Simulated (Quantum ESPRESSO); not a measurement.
# CaMn2P2: parallel and opposed starts, part 2 of 2

A self-consistent run ends on one state, which hangs on the start. Several orders of CaMn2P2 are started in Quantum ESPRESSO and their energies compared.

Quantum ESPRESSO 7.5; PBE; plane waves with GBRV 1.5 PBE potentials, no spin-orbit coupling.

So far, absolute magnetization (μB): step 2 (run 1 (ferro ++)) 4.49; step 3 (antiferromagnetic, Kohn–Sham states 34, start moments [0.0 …) 5.73.

**4. Run 3 (antiferro q=(0,1/2,0) +−−+)**

This order needs a doubled cell of 10 atoms. The wavevector q is in fractions of the reciprocal vectors of the crystal's primitive cell, as the cells of these inputs are built from it; moments change sign between cells as cos(2π q·R).

The input, pw.in:

```
&CONTROL
  calculation = 'scf'
  prefix = 'pwscf'
  outdir = './tmp'
  pseudo_dir = './pseudo'
  disk_io = 'nowf'
/
&SYSTEM
  ibrav = 0
  celldm(1) = 8
  nat = 10
  ntyp = 4
  ecutwfc = 40
  ecutrho = 280
  nbnd = 64
  occupations = 'smearing'
  smearing = 'fd'
  degauss = 0.00367493
  nspin = 2
  starting_magnetization(1) = 0
  starting_magnetization(2) = 0.2333
  starting_magnetization(3) = -0.2333
  starting_magnetization(4) = 0
/
&ELECTRONS
  conv_thr = 2d-08
  electron_maxstep = 150
  mixing_beta = 0.3
/
ATOMIC_SPECIES
Ca     40.0780 ca_pbe_v1.uspp.F.UPF
Mn1    54.9380 mn_pbe_v1.5.uspp.F.UPF
Mn2    54.9380 mn_pbe_v1.5.uspp.F.UPF
P      30.9738 p_pbe_v1.5.uspp.F.UPF
CELL_PARAMETERS alat
   0.8963336499612    0.0000000000000    0.0000000000000
  -0.8963336499612    1.5524954222766    0.0000000000000
   0.0000000000000    0.0000000000000    1.6019548509155
ATOMIC_POSITIONS crystal
Ca      0.0000000000    0.0000000000    0.0000000000
Ca      0.0000000000    0.5000000000    0.0000000000
Mn1     0.3333333300    0.3333333350    0.6166500000
Mn2     0.3333333300    0.8333333350    0.6166500000
Mn2     0.6666666700    0.1666666650    0.3833500000
Mn1     0.6666666700    0.6666666650    0.3833500000
P       0.6666666700    0.1666666650    0.7180050000
P       0.6666666700    0.6666666650    0.7180050000
P       0.3333333300    0.3333333350    0.2819950000
P       0.3333333300    0.8333333350    0.2819950000
K_POINTS automatic
10 5 6 0 0 0
```

Launch:

```
$ OMP_NUM_THREADS=1 mpirun -n 4 pw.x -nk 4 -in pw.in > pw.out
```

Output:

```text
     [... lines left out ...]
Program PWSCF v.7.5 starts
     [... lines left out ...]
     number of atoms/cell      =           10
     [... lines left out ...]
     number of electrons       =       100.00
     number of Kohn-Sham states=           64
     kinetic-energy cutoff     =      40.0000  Ry
     charge density cutoff     =     280.0000  Ry
     scf convergence threshold =      2.0E-08
     [... lines left out ...]
      4 Sym. Ops., with inversion, found
     [... lines left out ...]
     number of k points=    96  Fermi-Dirac smearing, width (Ry)=  0.0037
     [... lines left out ...]
     iteration # 18     ecut=    40.00 Ry     beta= 0.30
     [... lines left out ...]
     Magnetic moment per site  (integrated on atomic sphere of radius R)
     atom   1 (R=0.283)  charge=  8.3521  magn=  0.0080
     atom   2 (R=0.283)  charge=  8.3521  magn= -0.0080
     atom   3 (R=0.221)  charge= 12.8508  magn=  2.1179
     atom   4 (R=0.221)  charge= 12.8508  magn= -2.1164
     atom   5 (R=0.221)  charge= 12.8508  magn= -2.1164
     atom   6 (R=0.221)  charge= 12.8508  magn=  2.1179
     atom   7 (R=0.221)  charge=  2.7058  magn=  0.0081
     atom   8 (R=0.221)  charge=  2.7058  magn= -0.0081
     atom   9 (R=0.221)  charge=  2.7058  magn= -0.0081
     atom  10 (R=0.221)  charge=  2.7058  magn=  0.0081
     [... lines left out ...]
     the Fermi energy is    11.0802 ev
!    total energy              =   -1057.25906710 Ry
     estimated scf accuracy    <       0.00000002 Ry
     smearing contrib. (-TS)   =      -0.00595845 Ry
     [... lines left out ...]
     total magnetization       =     0.00 Bohr mag/cell
     absolute magnetization    =    10.03 Bohr mag/cell
     convergence has been achieved in  18 iterations
```

Wall time 10 min (4 MPI ranks of Intel Xeon Platinum 8259CL at 2.50GHz (Skylake/Cascade Lake), shared host); peak memory 1.7 GiB; 40 min of CPU time.

Spin moment in the atom's sphere by atom:

```tsv
atom	spin moment in the atom's sphere (μB)
Ca1	0.01
Ca2	-0.01
Mn3	2.12
Mn4	-2.12
Mn5	-2.12
Mn6	2.12
P7	0.01
P8	-0.01
P9	-0.01
P10	0.01
```

Read from the output:

* smearing term TS: 0.08107 eV
* magnetization: 0 μB
* absolute magnetization: 10.03 μB
* final state: antiferromagnetic

**5. Run 4, typed as antiferro q=(0,0,1/2) +−−+**

This order needs a doubled cell of 10 atoms.

The input, pw.in:

```
&CONTROL
  calculation = 'scf'
  prefix = 'pwscf'
  outdir = './tmp'
  pseudo_dir = './pseudo'
  disk_io = 'nowf'
/
&SYSTEM
  ibrav = 0
  celldm(1) = 8
  nat = 10
  ntyp = 4
  ecutwfc = 40
  ecutrho = 280
  nbnd = 64
  occupations = 'smearing'
  smearing = 'fd'
  degauss = 0.00367493
  nspin = 2
  starting_magnetization(1) = 0
  starting_magnetization(2) = 0.2333
  starting_magnetization(3) = -0.2333
  starting_magnetization(4) = 0
/
&ELECTRONS
  conv_thr = 2d-08
  electron_maxstep = 150
  mixing_beta = 0.3
/
ATOMIC_SPECIES
Ca     40.0780 ca_pbe_v1.uspp.F.UPF
Mn1    54.9380 mn_pbe_v1.5.uspp.F.UPF
Mn2    54.9380 mn_pbe_v1.5.uspp.F.UPF
P      30.9738 p_pbe_v1.5.uspp.F.UPF
CELL_PARAMETERS alat
   0.8963336499612    0.0000000000000    0.0000000000000
  -0.4481668249806    0.7762477111383    0.0000000000000
   0.0000000000000    0.0000000000000    3.2039097018310
ATOMIC_POSITIONS crystal
Ca      0.0000000000    0.0000000000    0.0000000000
Ca      0.0000000000    0.0000000000    0.5000000000
Mn1     0.3333333300    0.6666666700    0.3083250000
Mn2     0.3333333300    0.6666666700    0.8083250000
Mn2     0.6666666700    0.3333333300    0.1916750000
Mn1     0.6666666700    0.3333333300    0.6916750000
P       0.6666666700    0.3333333300    0.3590025000
P       0.6666666700    0.3333333300    0.8590025000
P       0.3333333300    0.6666666700    0.1409975000
P       0.3333333300    0.6666666700    0.6409975000
K_POINTS automatic
10 10 3 0 0 0
```

Output:

```text
     [... lines left out ...]
Program PWSCF v.7.5 starts
     [... lines left out ...]
     number of atoms/cell      =           10
     [... lines left out ...]
     number of electrons       =       100.00
     number of Kohn-Sham states=           64
     kinetic-energy cutoff     =      40.0000  Ry
     charge density cutoff     =     280.0000  Ry
     scf convergence threshold =      2.0E-08
     [... lines left out ...]
     12 Sym. Ops., with inversion, found
     [... lines left out ...]
     number of k points=    36  Fermi-Dirac smearing, width (Ry)=  0.0037
     [... lines left out ...]
     iteration # 19     ecut=    40.00 Ry     beta= 0.30
     [... lines left out ...]
     Magnetic moment per site  (integrated on atomic sphere of radius R)
     atom   1 (R=0.283)  charge=  8.3518  magn=  0.0049
     atom   2 (R=0.283)  charge=  8.3518  magn= -0.0049
     atom   3 (R=0.221)  charge= 12.8475  magn=  2.3881
     atom   4 (R=0.221)  charge= 12.8475  magn= -2.3880
     atom   5 (R=0.221)  charge= 12.8475  magn= -2.3880
     atom   6 (R=0.221)  charge= 12.8475  magn=  2.3881
     atom   7 (R=0.221)  charge=  2.7120  magn= -0.0245
     atom   8 (R=0.221)  charge=  2.7120  magn=  0.0245
     atom   9 (R=0.221)  charge=  2.7120  magn=  0.0245
     atom  10 (R=0.221)  charge=  2.7120  magn= -0.0245
     [... lines left out ...]
     the Fermi energy is    11.1343 ev
!    total energy              =   -1057.26990301 Ry
     estimated scf accuracy    <          7.9E-09 Ry
     smearing contrib. (-TS)   =      -0.00522595 Ry
     [... lines left out ...]
     total magnetization       =     0.00 Bohr mag/cell
     absolute magnetization    =    11.27 Bohr mag/cell
     convergence has been achieved in  19 iterations
```

The job ended after 4.3 min (4 MPI ranks; peak memory 1.1 GiB).

Read from the output:

```yaml
smearing_term_ts: 0.07110 eV
magnetization: 0 μB
absolute_magnetization: 11.27 μB
final_state: antiferromagnetic
largest_moment: 2.388 μB
```

**6. Run 5 (no spin polarisation)**

The input, pw.in:

```
&CONTROL
  calculation = 'scf'
  prefix = 'pwscf'
  outdir = './tmp'
  pseudo_dir = './pseudo'
  disk_io = 'nowf'
/
&SYSTEM
  ibrav = 0
  celldm(1) = 8
  nat = 5
  ntyp = 3
  ecutwfc = 40
  ecutrho = 280
  nbnd = 34
  occupations = 'smearing'
  smearing = 'fd'
  degauss = 0.00367493
/
&ELECTRONS
  conv_thr = 1d-08
  electron_maxstep = 150
  mixing_beta = 0.3
/
ATOMIC_SPECIES
Ca     40.0780 ca_pbe_v1.uspp.F.UPF
Mn     54.9380 mn_pbe_v1.5.uspp.F.UPF
P      30.9738 p_pbe_v1.5.uspp.F.UPF
CELL_PARAMETERS alat
   0.8963336499612    0.0000000000000    0.0000000000000
  -0.4481668249806    0.7762477111383    0.0000000000000
   0.0000000000000    0.0000000000000    1.6019548509155
ATOMIC_POSITIONS crystal
Ca      0.0000000000    0.0000000000    0.0000000000
Mn      0.3333333300    0.6666666700    0.6166500000
Mn      0.6666666700    0.3333333300    0.3833500000
P       0.6666666700    0.3333333300    0.7180050000
P       0.3333333300    0.6666666700    0.2819950000
K_POINTS automatic
10 10 6 0 0 0
```

Output:

```text
     [... lines left out ...]
Program PWSCF v.7.5 starts
     [... lines left out ...]
     number of atoms/cell      =            5
     [... lines left out ...]
     number of electrons       =        50.00
     number of Kohn-Sham states=           34
     kinetic-energy cutoff     =      40.0000  Ry
     charge density cutoff     =     280.0000  Ry
     scf convergence threshold =      1.0E-08
     [... lines left out ...]
     12 Sym. Ops., with inversion, found
     [... lines left out ...]
     number of k points=    72  Fermi-Dirac smearing, width (Ry)=  0.0037
     [... lines left out ...]
     iteration # 14     ecut=    40.00 Ry     beta= 0.30
     [... lines left out ...]
     the Fermi energy is    10.9199 ev
!    total energy              =    -528.60429843 Ry
     estimated scf accuracy    <          1.2E-10 Ry
     smearing contrib. (-TS)   =      -0.00460208 Ry
     [... lines left out ...]
     convergence has been achieved in  14 iterations
```

It took 41 s on 4 MPI ranks; peak memory 0.52 GiB; 2.7 min of CPU time.

Read from the output:

```yaml
smearing_term_ts: 0.06261 eV
final_state: non-magnetic (no spin polarisation)
```

**7. Ranking**

An order is kept where moments of 0.15 μB or more survive with the typed signs; meshes match where a doubled cell samples the same k points as the first cell.

Orders:

```tsv
start	final state	typed order kept	energy over the lowest (meV a seeded atom)	largest site moment (μB)	net moment (μB a cell of the first run)	mesh matched	CPU time (s)
ferro ++	ferromagnetic	yes	13.5	1.905	3.941	yes	330.4
antiferro +-	antiferromagnetic	yes	0	2.419	0	yes	387.3
antiferro q=(0,1/2,0) +--+	antiferromagnetic	yes	48.11	2.118	0.001684	yes	2392
antiferro q=(0,0,1/2) +--+	antiferromagnetic	yes	11.26	2.388	0	yes	1032
no spin polarisation	non-magnetic	-	219.8	0	0	yes	164.2
```

**8. What came out**

* lowest state found: antiferromagnetic (from antiferro +-)
* largest site moment: 2.42 μB
* next state with moments: antiferromagnetic, 11.3 meV a seeded atom higher
* state without moments: 220 meV a seeded atom higher

What this shows: Only these 5 starts were compared; other wavevectors, canted and longer-period orders were not.

[Logs and program files are shortened in this print: banners, set-up blocks, solver, clock and traceback lines can be left out without a mark of their own.]

[Logs are printed without paths, hosts, clocks, repeated set-up lines and the standing remarks that a program may print on its own settings, such as how far it seeks lower states.]

[Hosts, paths, dates, database ids (printed as entryN), source tags and the programs' standing remarks are cut or masked in the printed files.]

[Where a cell is said to come from a database of computed structures, the database is the Materials Project.]
